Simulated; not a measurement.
# ZnF2 (P4_2/mnm):H_F, thermodynamic levels from a 72-atom cell

Charge states of H_F in ZnF2 (P4_2/mnm), set against the band edges. Model: a cell of 72 host atoms with 1 F taken out and 1 H put in.

Calculated with an electronic-structure code; place-levels on PBEsol runs: charge-transition levels and formation energies with image-charge correction and potential alignment at the atomic sites.

This is a report of a sequence of runs, with most program output left out.

**1. Set-up**

The cell holds 72 atoms: 24 Zn, 47 F and 1 H. Cell: a = 9.434 Å, b = 9.434 Å, c = 9.386 Å, α = 90.0°, β = 90.0°, γ = 90.0°. It derives from ZnF2 (space group P4_2/mnm). Nearest the centre at fractional (0.402, 0.598, 0.500): H28 at 0.00 Å, Zn25 at 2.03 Å, Zn68 at 2.04 Å, Zn62 at 2.04 Å, F48 at 2.62 Å, F15 at 2.88 Å, F29 at 2.88 Å, F35 at 2.88 Å.

Screening for the image-charge correction: ε∞ = (2.57, 2.57, 2.68), ε0 = (8.79, 8.79, 6.75), from a response run on this crystal (DFPT, PBEsol) at that run's own cell.

The cell's shortest repeat is 9.4 Å.

**2. Charge states**

Levels follow from differences of total energies between charge states, each relaxed by itself.

Random displacements of about 0.05 Å break the site symmetry at the start, so that the relaxation can reach a distorted minimum if there is one. Forces are taken at one point at (¼, ¼, ¼). The cell holds 1 electron more than the neutral one, with a uniform background that keeps it neutral on the whole. The electron count is odd, so at least one spin is unpaired; this run locks the moment at 1 μB.

The sampling was tested on the host first: at the k-points planned (1x1x1 shifted 0.25 0.25 0.25) its energy lies 0.000 eV an atom from the dense-mesh value, under the bound of 0.02 eV set for this test; that bounds the host's error, not the defect's.

One state's input; the others differ in charge, spin, start and seed, and in occupations where the table says so.

Input file qm1_M1.relax/input.yaml:

```yaml
crystal:
  lattice:
    - [4.71719313, 0.0, 0.0]
    - [0.0, 4.71719313, 0.0]
    - [0.0, 0.0, 3.12859684]
  atoms:
    - { symbol: Zn, position: [0.5, 0.5, 0.5] }
    - { symbol: Zn, position: [0.0, 0.0, 0.0] }
    - { symbol: F, position: [0.69616388, 0.69616388, 0.0] }
    - { symbol: F, position: [0.80383612, 0.19616388, 0.5] }
    - { symbol: F, position: [0.30383612, 0.30383612, 0.0] }
    - { symbol: F, position: [0.19616388, 0.80383612, 0.5] }
  supercell: [2, 2, 3]
  defects: [{ substitution: { at: 27, symbol: H } }]
total_charge: -1
basis:
  ecutwfc: 420
  xc_grid: 2
hamiltonian:
  xc: pbesol
kpoints:
  mp_grid: { grid: [1, 1, 1], shift: [0.25, 0.25, 0.25] }
magnetization:
  spin_polarized: true
  initial_magnetization: 1
  spin_locking: { lock_magnetization: hard }
scf:
  occupations: { method: fixed }
  max_iter: 100
output:
  forces: true
  charged_corrections: { epsilon: [2.57, 2.57, 2.68], static_epsilon: [8.79, 8.79, 6.75] }
relax:
  f_tol: 0.02
  max_steps: 80
  random_displacement: { amplitude: 0.05, seed: 1962 }
checkpoint:
  write: "../qm1_M1.relax.run"
  compress: false
  write_wavefunctions: true
  write_every: 100000
```

On the command line:

```
$ dft run input.yaml --threads 4 --pin off --max-ram 7536MiB --backend cpu --events-out ev --progress --plain --runs-dir out
```

The relaxed structure is kept and the sampling changed to a 2×2×2 shifted mesh.

The run of this state that the levels use, under PBEsol:

Input file qm1_M1.point/input.yaml:

```yaml
crystal:
  checkpoint: "../qm1_M1.relax.run"
  host: checkpoint
total_charge: -1
basis:
  ecutwfc: 420
  xc_grid: 2
hamiltonian:
  xc: pbesol
kpoints:
  mp_grid: { grid: [2, 2, 2], shift: [0.5, 0.5, 0.5] }
magnetization:
  spin_polarized: true
  initial_magnetization: 1
  spin_locking: { lock_magnetization: hard }
scf:
  occupations: { method: fermi_dirac, width: 0.01 }
  max_iter: 100
output:
  forces: true
  eigenvalues: true
  charged_corrections:
    epsilon: [2.57, 2.57, 2.68]
    static_epsilon: [8.79, 8.79, 6.75]
    defect_position: [0.401918, 0.598082, 0.5]
  eigenstates: { localisation: true }
  populations: true
  efg: {}
  band_densities: [{ bands: [v1, v1] }, { bands: [c1, c1] }]
  write_density: true
  write_potential: true
  volumetric_format: npy
  elf: true
checkpoint:
  read: "../qm1_M1.relax.run"
  write: "../qm1_M1.point.run"
  compress: false
  write_wavefunctions: false
  write_every: 100000
```

Relaxations under PBEsol at one point at (¼, ¼, ¼); times on 4 threads of Arm Neoverse V2, shared host:

```csv
charge,moment (μB),occupations,outcome,steps,largest displacement against the far atoms (Å),time
−1,1,fixed,converged,5,0.17,3.3 min
0,0,fixed,converged,6,0.16,1.7 min
+1,1,fixed,converged,10,0.29,6.5 min
```

Single points under PBEsol at a 2×2×2 shifted mesh; times on 4 threads of Arm Neoverse V2, shared host:

```
charge  moment (μB)  occupations    outcome     time
    −1            1  fermi-dirac  converged  4.7 min
     0            0  fermi-dirac  converged  1.8 min
    +1            1  fermi-dirac  converged  4.5 min
```

Distances (Å) from H28 to the nearest atoms after relaxation with PBEsol:

| charge | moment (μB) | 1. | 2. | 3. | 4. | 5. | 6. |
| --- | --- | --- | --- | --- | --- | --- | --- |
| −1 | 1 | Zn 1.88 | Zn 1.88 | Zn 1.88 | F 2.58 | F 2.83 | F 2.83 |
| 0 | 0 | Zn 1.88 | Zn 1.89 | Zn 1.89 | F 2.59 | F 2.84 | F 2.84 |
| +1 | 1 | Zn 1.94 | Zn 1.94 | F 2.31 | Zn 2.47 | F 2.69 | F 2.69 |

**3. Placing the levels, PBEsol**

A charged cell interacts with its images and the background, and its potential has another zero than the host's. place-levels removes the first by a point-charge model, screened by the static dielectric constant since the ions have relaxed around the charge, and the second by comparing potentials at atoms far from the defect.

The host is a run of the defect-free crystal in the same cutoffs, grids and k-points, so that basis and sampling errors cancel in part in the differences. Its band edges come from a run of the primitive cell that searches the zone for them. The host is run in a cell of 18 atoms on a matching mesh. Chemical potentials are energies per atom of F (F2 molecule) and H (H2 molecule), run with the same functional and cutoff.

Input file levels.point.yaml:

```yaml
host:
  run: host.point.run
  levels_from: { run: edges.point.run }
states: [qm1_M1.point.run, q0.point.run, qp1_M1.point.run]
geometry_from:
  qm1_M1.point.run: qm1_M1.relax.run
  q0.point.run: q0.relax.run
  qp1_M1.point.run: qp1_M1.relax.run
  host.point.run: host.relax.run
chemical_potentials:
  F:
    energy: -797.642924
    dataset: <sha256 of the dataset>
  H:
    energy: -15.609288
    dataset: "<sha256 of the dataset>"
epsilon: [2.57, 2.57, 2.68]
static_epsilon: [8.79, 8.79, 6.75]
vertical:
  - { from: qm1_M1.point.run, to: qm1_M1.point_neutral.run }
  - { from: qp1_M1.point.run, to: qp1_M1.point_neutral.run }
```

On the command line:

```
$ dft place-levels levels.point.yaml -- --threads 4 --pin off --max-ram 7536MiB
```

Wall time 0.32 s (4 threads of Arm Neoverse V2, shared host).

Levels between the charges placed, in eV above the valence top:

|  | gap (eV) | (+1/0) | (0/−1) |
| --- | --- | --- | --- |
| PBEsol | 3.45 | 0.38 | 3.48 |

Corrections by state:

```
charge  moment (μB)  image terms and alignment (eV)  band filling (eV)                               ε used  over the lowest of its charge, as the program ranks them, band filling apart (eV)
    +1          1.0                           0.159                  -  principal values (6.75, 8.79, 8.79)                                                                              0.000
     0          0.0                           0.000                  -                                    -                                                                              0.000
    −1          1.0                           0.236             -0.892  principal values (6.75, 8.79, 8.79)                                                                              0.000
```

The charged structures listed were also run neutral, and place-levels reads from each pair, by the potential or the spins, how wide the charge is by which they differ; that can be the carrier of either run.

```csv
charge,rms radius (Å),spread where it is widest against the cell (Å),wide from (Å),reading
+1,2.1,1.28,1.63,narrow
−1,6.1,3.55,1.63,wide
```

The neutral runs of these pairs need not share the spin of the lowest neutral state, and very wide values only mean spread over the cell.

From the program's caveats on the states, each cut to its opening words:

- charge +1 (1 μB): its displacements don't fall off away from the defect: farther atoms stand 0.031 Å off the host's places
- charge 0: its displacements don't fall off away from the defect: farther atoms stand 0.027 Å off the host's places
- charge −1 (1 μB): it parts from the run at its places by a charge that spreads by about 3.5 Å along one vector (1.6 Å or more is wide), by its potential at epsilon [2.57, 2.57, [...]
- charge −1 (1 μB): a band-filling correction moves a carrier to the host's band edge, which changes its energy by -0.892 eV
- charge −1 (1 μB): its alignment with the host at atomic sites is doubtful: the mean over the far sites moves by -0.0711 eV from their farther parts to their nearer, more than [...]
- charge −1 (1 μB): its displacements don't fall off away from the defect: farther atoms stand 0.028 Å off the host's places

Chemical potentials of the elements' reference phases, run alike. Formation energy by charge state (elemental references; gap 3.45 eV):

| charge | at valence top (eV) | at conduction bottom (eV) | correction included (eV) |
| --- | --- | --- | --- |
| +1 | 3.56 | 7.01 | 0.16 |
| 0 | 3.94 | 3.94 | 0.00 |
| −1 | 7.42 | 3.96 | -0.66 |

(Fermi level (eV), lowest formation energy (eV)): (0.00, 3.56), (0.31, 3.87), (0.63, 3.94), (0.94, 3.94), (1.25, 3.94), (1.57, 3.94), (1.88, 3.94), (2.20, 3.94), (2.51, 3.94), (2.83, 3.94), (3.14, 3.94), (3.45, 3.94)

**4. The same at the relaxations' own k-points**

The relaxations' own energies give the levels at their sampling, for comparison.

Input file levels.relax_mesh.yaml:

```yaml
host:
  run: host.relax.run
  levels_from: { run: edges.relax.run }
states: [qm1_M1.relax.run, q0.relax.run, qp1_M1.relax.run]
chemical_potentials:
  F:
    energy: -797.642924
    dataset: <sha256 of the dataset>
  H:
    energy: -15.609288
    dataset: "<sha256 of the dataset>"
```

On the command line:

```
$ dft place-levels levels.relax_mesh.yaml -- --threads 4 --pin off --max-ram 7536MiB
```

It took 0.11 s on 4 threads.

Levels between neighbouring charges, in eV above the valence top:

|  | gap (eV) | (+1/0) | (0/−1) |
| --- | --- | --- | --- |
| one point at (¼, ¼, ¼) | 3.45 | 0.37 | 3.48 |
| a 2×2×2 shifted mesh | 3.45 | 0.38 | 3.48 |

Going from one point at (¼, ¼, ¼) to a 2×2×2 shifted mesh moves the levels that carry no band-filling term by up to 0.01 eV and formation energies against the elements by up to 0.01 eV; band-filling terms, which differ between samplings, are in these energies.

**5. What a wrong or other choice does**

A choice is tested by changing it alone.

levels.try1.yaml is levels.point.yaml with these lines changed:

```diff
-epsilon: [2.57, 2.57, 2.68]
-static_epsilon: [8.79, 8.79, 6.75]
+epsilon: 3.47
+static_epsilon: 10.71
```

On the command line:

```
$ dft place-levels levels.try1.yaml -- --threads 4 --pin off --max-ram 7536MiB
```

Wall time 0.32 s (4 threads of Arm Neoverse V2, shared host).

The change: single dielectric constants in place of the tensors, a third over their means.

Levels in eV above the valence top; the changed ones are not the defect's:

|  | gap (eV) | (+1/0) | (0/−1) |
| --- | --- | --- | --- |
| changed | 3.45 | 0.42 | 3.48 |
| as set up | 3.45 | 0.38 | 3.48 |

The largest shift is 0.04 eV, band-filling terms included.

**6. What came out**

| Property | Result |
| --- | --- |
| gap of the host | 3.45 eV (PBEsol) |
| level (plus 1/0) | 0.38 eV above the valence top |
| level (0/minus 1) | 3.48 eV above the valence top, past the conduction bottom (4.37 eV above the valence top without the band-filling term) |
| lowest of the charges placed, just above the valence top (0.02 eV) | +1 |
| lowest of the charges placed, just below the conduction bottom (0.02 eV) | 0 |
| lowest formation energy at mid-gap of the charges run, elemental references | 3.94 eV |

Of the charges placed (−1, 0 and +1), the lowest changes at 0.38 eV (+1/0) above the valence top, in a gap of 3.45 eV. Charges above +1 were not placed, so these runs say nothing of levels that involve them. States placed: +1 at 1 μB; 0 at 0 μB; −1 at 1 μB. Other spin states or structures, where not listed, weren't placed. The program finds carriers beyond a band edge of the host and adds a band-filling term at charge −1 (-0.89 eV); steps to such a charge show no bound level, and a defect level inside a band would be read the same way. H is taken at its element; compounds, which aren't counted here, bound the chemical potentials and would shift these formation energies. Going from one point at (¼, ¼, ¼) to a 2×2×2 shifted mesh moves the levels that carry no band-filling term by up to 0.01 eV and formation energies against the elements by up to 0.01 eV; band-filling terms, which differ between samplings, are in these energies. The program doubts the alignment of potentials for at least one state, a sign that the cell is small. Keep in mind: PBEsol makes the gap too small and tends to spread out bound carriers; where a gas molecule sets a chemical potential or the host's formation energy, its binding is uncorrected.

[Logs are printed without paths, hosts, clocks, repeated set-up lines and the standing remarks that a program may print on its own settings, such as how far it seeks lower states.]

[Hosts, paths, dates, database ids (printed as entryN), source tags and the programs' standing remarks are cut or masked in the printed files.]

[Where a table of states has a column of steps, it counts the stored structures, which are thinned; the runs took as many ionic steps or more.]

[A defect's name tells the site on which it was built; relaxed atoms can leave that site.]

[For some hosts the program warned that the k-mesh of the response run may be too coarse for force constants and the static dielectric constant; such warnings are not shown here.]
